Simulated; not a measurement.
## Phonon-limited resistivity of LaCuSb2 (P4/nmm)

Wanted: the electron–phonon coupling λ, α²F(ω) and the phonon-limited resistivity of LaCuSb2 (P4/nmm), on meshes from cheap to dear.

Main program and level: unnamed code; DFT PBEsol, scalar-relativistic, plane waves, PAW; PAW set soft_1.

**What experiment says.**

“Electronic and magnetic properties of LaCuxSb2 tuned by Cu occupancy” (2024, arxiv:2410.14909) reports for LaCuSb2, by low-temperature specific heat (flux-grown single crystal, Cu occupancy 0.97): Sommerfeld coefficient γ (electronic specific heat coefficient, x = 0.97) 4.71 mJ/(mol K²).

Report form: the programs' logs are mostly left out.

### Step 1. Set-up

It takes space group P4/nmm (No. 129, tetragonal). The conventional cell has a = 4.397 Å, b = 4.397 Å, c = 10.379 Å, α = 90.00°, β = 90.00°, γ = 90.00°. Nearest to La lie 8 Sb at 3.30 to 3.40 Å and 4 Cu at 3.41 Å. Cu has 4 Sb at 2.65 Å and 4 Cu at 3.11 Å and 4 La at 3.41 Å nearest. Nearest to Sb lie 4 Sb at 3.11 Å and 4 La at 3.40 Å. Nearest to Sb lie 4 Cu at 2.65 Å and 4 La at 3.30 Å. Farther neighbours are not listed.

Coordinates:

```cif
data_structure
_symmetry_space_group_name_H-M 'P 1'
_symmetry_Int_Tables_number 1
_cell_length_a 4.3965
_cell_length_b 4.3965
_cell_length_c 10.3795
_cell_angle_alpha 90.000
_cell_angle_beta 90.000
_cell_angle_gamma 90.000
_cell_volume 200.63
loop_
_atom_site_label
_atom_site_type_symbol
_atom_site_fract_x
_atom_site_fract_y
_atom_site_fract_z
_atom_site_occupancy
La1 La 0.00000 0.50000 0.75071 1
La2 La 0.50000 0.00000 0.24929 1
Cu3 Cu 0.50000 0.50000 0.50000 1
Cu4 Cu 0.00000 0.00000 0.50000 1
Sb5 Sb 0.50000 0.50000 0.00000 1
Sb6 Sb 0.00000 0.00000 0.00000 1
Sb7 Sb 0.00000 0.50000 0.35664 1
Sb8 Sb 0.50000 0.00000 0.64336 1
```

### Step 2. Relaxation

The structure is brought to rest under this functional.

File input.yaml:

```yaml
crystal:
  lattice:
    - [4.3965481, 0.0, 0.0]
    - [0.0, 4.3965481, 0.0]
    - [0.0, 0.0, 10.37948639]
  atoms:
    - { symbol: La, position: [0.0, 0.5, 0.75071427] }
    - { symbol: La, position: [0.5, 0.0, 0.24928573] }
    - { symbol: Cu, position: [0.5, 0.5, 0.5] }
    - { symbol: Cu, position: [0.0, 0.0, 0.5] }
    - { symbol: Sb, position: [0.5, 0.5, 0.0] }
    - { symbol: Sb, position: [0.0, 0.0, 0.0] }
    - { symbol: Sb, position: [0.0, 0.5, 0.35664302] }
    - { symbol: Sb, position: [0.5, 0.0, 0.64335698] }
kpoints:
  mp_grid: { grid: [6, 6, 4] }
hamiltonian:
  xc: pbesol
  pseudopotentials: { kind: paw, paw: { folder: soft_1 }, xc_functional: pbe }
scf:
  occupations: { method: gaussian, width: 0.1 }
output:
  forces: true
  stress: true
  eigenvalues: true
relax:
  adjacent_minimum: "off"
  f_tol: 0.005
  max_steps: 80
  cell: { stress_tol: 0.05 }
```

Launch:

```sh
$ dft run input.yaml --threads 8 --pin off --max-ram 20480MiB --backend cpu --events-out ev --progress --plain --runs-dir out
```

Wall time 27 s (8 threads of AMD EPYC 7B13 (Zen 3), shared host); peak memory 1.3 GiB.

The steps of the relaxation:

| step | energy less that of the first step (eV) | largest force component (eV/Å) | pressure (GPa) | volume (Å³) |
| --- | --- | --- | --- | --- |
| 1 | 0.0000 | 0.3664 | -2.86 | 200.63 |
| 2 | 0.0003 | 0.3506 | 3.30 | 184.79 |
| 3 | -0.1080 | 0.0699 | -0.31 | 193.02 |
| 4 | -0.1093 | 0.0236 | -0.06 | 192.45 |
| 5 | -0.1096 | 0.0016 | -0.01 | 192.26 |
| 6* | -0.1081 | 0.0016 | -0.01 | 192.26 |

Relaxation steps marked * repeat the geometry before them on a plane-wave basis chosen anew for their cell, so energy and pressure can jump there. Relaxation step 2 was tried and not accepted.

The run keeps the 16 symmetry operations that it works with, so distortions that break them were not tested.

| conventional cell, symmetrised | before | after | change |
| --- | --- | --- | --- |
| a (Å) | 4.397 | 4.327 | -1.6 % |
| b (Å) | 4.397 | 4.327 | -1.6 % |
| c (Å) | 10.379 | 10.268 | -1.1 % |
| volume (Å³/atom) | 25.08 | 24.03 | -4.2 % |

The atoms that moved most (Å, as changes of fractional coordinates times the final cell):

| atom | dx | dy | dz | length |
| --- | --- | --- | --- | --- |
| Sb7 | 0.000 | 0.000 | -0.046 | 0.046 |
| Sb8 | 0.000 | 0.000 | 0.046 | 0.046 |
| La1 | 0.000 | 0.000 | -0.044 | 0.044 |
| La2 | 0.000 | 0.000 | 0.044 | 0.044 |

The relaxed structure:

```cif
data_structure
_symmetry_space_group_name_H-M 'P 1'
_symmetry_Int_Tables_number 1
_cell_length_a 4.3272
_cell_length_b 4.3272
_cell_length_c 10.2676
_cell_angle_alpha 90.000
_cell_angle_beta 90.000
_cell_angle_gamma 90.000
_cell_volume 192.26
loop_
_atom_site_label
_atom_site_type_symbol
_atom_site_fract_x
_atom_site_fract_y
_atom_site_fract_z
_atom_site_occupancy
La1 La 0.00000 0.50000 0.74644 1
La2 La 0.50000 0.00000 0.25356 1
Cu3 Cu 0.50000 0.50000 0.50000 1
Cu4 Cu 0.00000 0.00000 0.50000 1
Sb5 Sb 0.50000 0.50000 0.00000 1
Sb6 Sb 0.00000 0.00000 0.00000 1
Sb7 Sb 0.00000 0.50000 0.35218 1
Sb8 Sb 0.50000 0.00000 0.64782 1
```

Numbers from this step:

```yaml
pressure: -0.007354 GPa
volume_per_atom: 24.03 Å³/atom
metallic_on_mesh: yes
gap_on_the_k_mesh: 0 eV
```

The largest force is now 0.0016 eV/Å and the largest stress component 0.023 GPa.

### Step 3. Relaxing tightly for phonons

Phonons are second derivatives about the minimum, so the remaining forces must be small: the thresholds are tightened.

File input.yaml:

```yaml
crystal:
  lattice:
    - [4.3272043549, 0.0, 0.0]
    - [0.0, 4.3272043549, 0.0]
    - [0.0, 0.0, 10.2675953219]
  atoms:
    - { symbol: La, position: [0.0, 0.5, 0.7464448092] }
    - { symbol: La, position: [0.5, 0.0, 0.2535551908] }
    - { symbol: Cu, position: [0.5, 0.5, 0.5] }
    - { symbol: Cu, position: [0.0, 0.0, 0.5] }
    - { symbol: Sb, position: [0.5, 0.5, 0.0] }
    - { symbol: Sb, position: [0.0, 0.0, 0.0] }
    - { symbol: Sb, position: [0.0, 0.5, 0.352182367] }
    - { symbol: Sb, position: [0.5, 0.0, 0.647817633] }
kpoints:
  mp_grid: { grid: [6, 6, 3] }
hamiltonian:
  xc: pbesol
  pseudopotentials: { kind: paw, paw: { folder: soft_1 }, xc_functional: pbe }
scf:
  occupations: { method: methfessel_paxton, width: 0.2 }
output:
  forces: true
  stress: true
  eigenvalues: true
relax:
  adjacent_minimum: "off"
  f_tol: 0.001
  max_steps: 60
  cell: { stress_tol: 0.01 }
```

The job ended after 11 s (8 threads; peak memory 1.2 GiB; 81 s of CPU time).

Little changed from the start: no atom moved by 0.005 Å and no cell edge by 0.1 %.

This step gave:

```yaml
pressure: 0.001346 GPa
```

The largest force is now 5.2e-4 eV/Å and the largest stress component 0.0023 GPa, small enough for phonons.

### Step 4. Resistivity: q 2×2×1, k 4×4×2, scattering 8×8×8

The cheapest meshes give a first estimate and the cost of a run.

File input.yaml:

```yaml
crystal:
  lattice:
    - [4.3276693585, 0.0, 0.0]
    - [0.0, 4.3276693585, 0.0]
    - [0.0, 0.0, 10.2645147738]
  atoms:
    - { symbol: La, position: [0.0, 0.5, 0.7464434104] }
    - { symbol: La, position: [0.5, 0.0, 0.2535565896] }
    - { symbol: Cu, position: [0.5, 0.5, 0.5] }
    - { symbol: Cu, position: [0.0, 0.0, 0.5] }
    - { symbol: Sb, position: [0.5, 0.5, 0.0] }
    - { symbol: Sb, position: [0.0, 0.0, 0.0] }
    - { symbol: Sb, position: [0.0, 0.5, 0.3522571585] }
    - { symbol: Sb, position: [0.5, 0.0, 0.6477428415] }
kpoints:
  mp_grid: { grid: [4, 4, 2] }
hamiltonian:
  xc: pbesol
  pseudopotentials: { kind: paw, paw: { folder: soft_1 }, xc_functional: pbe }
scf:
  occupations: { method: methfessel_paxton, width: 0.2 }
output:
  eigenvalues: true
phonons:
  method: dfpt
  qmesh: [2, 2, 1]
  temperatures: { t_max: 1000, t_step: 50 }
  qpath:
    path:
      - [[0.0, 0.0, 0.0], [0.0, 0.5, 0.0], [0.5, 0.5, 0.0], [0.0, 0.0, 0.0], [0.0, 0.0, 0.5], [0.0, 0.5, 0.5], [0.5, 0.5, 0.5], [0.0, 0.0, 0.5]]
      - [[0.0, 0.5, 0.0], [0.0, 0.5, 0.5]]
      - [[0.5, 0.5, 0.0], [0.5, 0.5, 0.5]]
    npoints: 10
  electrical_resistivity:
    mesh: [8, 8, 8]
    temperatures: [20.0, 50.0, 80.0, 100.0, 150.0, 200.0, 273.0, 300.0, 400.0, 500.0, 600.0, 800.0]
  superconductivity: { mesh: [8, 8, 8], eliashberg_equations: false }
  electron_occupations: "off"
```

Run time: 4 min. Hardware: 8 threads; peak memory 4.7 GiB.

Numbers from this step:

```
zero point energy                                                              : 0.1726 eV/cell
share of imaginary modes in the plain interpolation between solved wavevectors : 0
highest frequency, solved or plainly interpolated                              : 183.2 cm⁻¹
Debye temperature (second moment)                                              : 228 K
resistivity at 300 K                                                           : 58.46 μΩ cm, mean of the axes
coupling constant λ                                                            : 0.1995
density of states at the Fermi level                                           : 0.8766 states/eV a spin and cell
log mean phonon energy ħω_log                                                  : 10.9 meV
transport coupling constant λ_tr                                               : 0.2671, 0.2671, 0.2204 (xx, yy, zz)
Drude plasma energy                                                            : 4.33, 4.33, 1.334 eV (xx, yy, zz)
resistivity times mean free path                                               : 24.25, 24.25, 126.7 × 10⁻¹⁶ Ω m² (xx, yy, zz)
second-moment phonon energy ħω₂                                                : 13.16 meV
```

The Eliashberg function α²F has structure finer than the step of the table below, so its rows give means over 0.5 meV, whole bins alone (the curve runs from 0.089 to 22.6 meV). Peaks (meV: height): α²F 6.12: 0.0598, 13.22: 0.169, 15.70: 0.216, 17.83: 0.356, 20.31: 0.0927, 21.91: 0.0729; α²F tr 13.22: 0.250, 15.70: 0.415, 17.83: 0.688.

Table of Eliashberg function α²F by phonon energy; means over each step:

| phonon energy (meV) | α²F | α²F tr |
| --- | --- | --- |
| 0.5 | 0 | 0 |
| 1.0 | 3.7e-5 | 9.7e-6 |
| 1.5 | 2.0e-4 | 1.6e-4 |
| 2.0 | 5.0e-4 | 4.4e-4 |
| 2.5 | 0.00110 | 9.3e-4 |
| 3.0 | 0.00230 | 0.00194 |
| 3.5 | 0.00408 | 0.00332 |
| 4.0 | 0.00876 | 0.00777 |
| 4.5 | 0.0336 | 0.0357 |
| 5.0 | 0.0489 | 0.0499 |
| 5.5 | 0.0498 | 0.0502 |
| 6.0 | 0.0566 | 0.0551 |
| 6.5 | 0.0480 | 0.0411 |
| 7.0 | 0.0199 | 0.0143 |
| 7.5 | 0.0137 | 0.0101 |
| 8.0 | 0.0177 | 0.0142 |
| 8.5 | 0.0352 | 0.0304 |
| 9.0 | 0.0416 | 0.0392 |
| 9.5 | 0.0432 | 0.0439 |
| 10.0 | 0.0424 | 0.0457 |
| 10.5 | 0.0404 | 0.0429 |
| 11.0 | 0.0285 | 0.0327 |
| 11.5 | 0.0438 | 0.0609 |
| 12.0 | 0.0434 | 0.0585 |
| 12.5 | 0.0659 | 0.0924 |
| 13.0 | 0.154 | 0.217 |
| 13.5 | 0.0999 | 0.137 |
| 14.0 | 0.0856 | 0.121 |
| 14.5 | 0.112 | 0.152 |
| 15.0 | 0.108 | 0.148 |
| 15.5 | 0.157 | 0.255 |
| 16.0 | 0.161 | 0.281 |
| 16.5 | 0.109 | 0.121 |
| 17.0 | 0.0920 | 0.123 |
| 17.5 | 0.208 | 0.368 |
| 18.0 | 0.180 | 0.346 |
| 18.5 | 0.0272 | 0.0377 |
| 19.0 | 0.0126 | 0.0173 |
| 19.5 | 0.0162 | 0.0173 |
| 20.0 | 0.0512 | 0.0454 |
| 20.5 | 0.0402 | 0.0350 |
| 21.0 | 0.0348 | 0.0347 |
| 21.5 | 0.0366 | 0.0330 |
| 22.0 | 0.0546 | 0.0461 |

Resistivity, by row:

| T (K) | ρ_xx (μΩ cm) | ρ_yy | ρ_zz | ρ by Ziman's lowest order, mean | ρ by relaxation times, mean | within 2 % of the coarser mesh |
| --- | --- | --- | --- | --- | --- | --- |
| 20 | 0.0701 | 0.0701 | 1.244 | 0.6802 | 0.4555 | no |
| 50 | 1.098 | 1.098 | 12.82 | 5.74 | 4.907 | no |
| 80 | 2.94 | 2.94 | 29.59 | 12.64 | 11.54 | no |
| 100 | 4.213 | 4.213 | 40.87 | 17.27 | 16.02 | no |
| 150 | 7.252 | 7.252 | 67.95 | 28.53 | 26.77 | no |
| 200 | 10.15 | 10.15 | 93.89 | 39.43 | 37.06 | no |
| 273 | 14.27 | 14.27 | 130.5 | 54.99 | 51.61 | no |
| 300 | 15.77 | 15.77 | 143.8 | 60.68 | 56.88 | no |
| 400 | 21.25 | 21.25 | 192.1 | 81.54 | 76.04 | no |
| 500 | 26.62 | 26.62 | 238.9 | 102 | 94.62 | no |
| 600 | 31.92 | 31.92 | 284.1 | 122 | 112.6 | no |
| 800 | 42.36 | 42.36 | 369.1 | 160 | 146.8 | no |

By its own test the run is not converged in the mesh. λ = 0.200 and 58.5 μΩ cm at 300 K. The run's own test puts 69 % between its two finest meshes on the component of the resistivity at 300 K that moves most, so it is not converged. By the run's own test λ moves by 15 % between its two finest scattering meshes.

(Part 1 of 2 ends here.)

[Logs are printed without paths, hosts, clocks, repeated set-up lines and the standing remarks that a program may print on its own settings, such as how far it seeks lower states.]

[Hosts, paths, dates, database ids (printed as entryN), source tags and the programs' standing remarks are cut or masked in the printed files.]
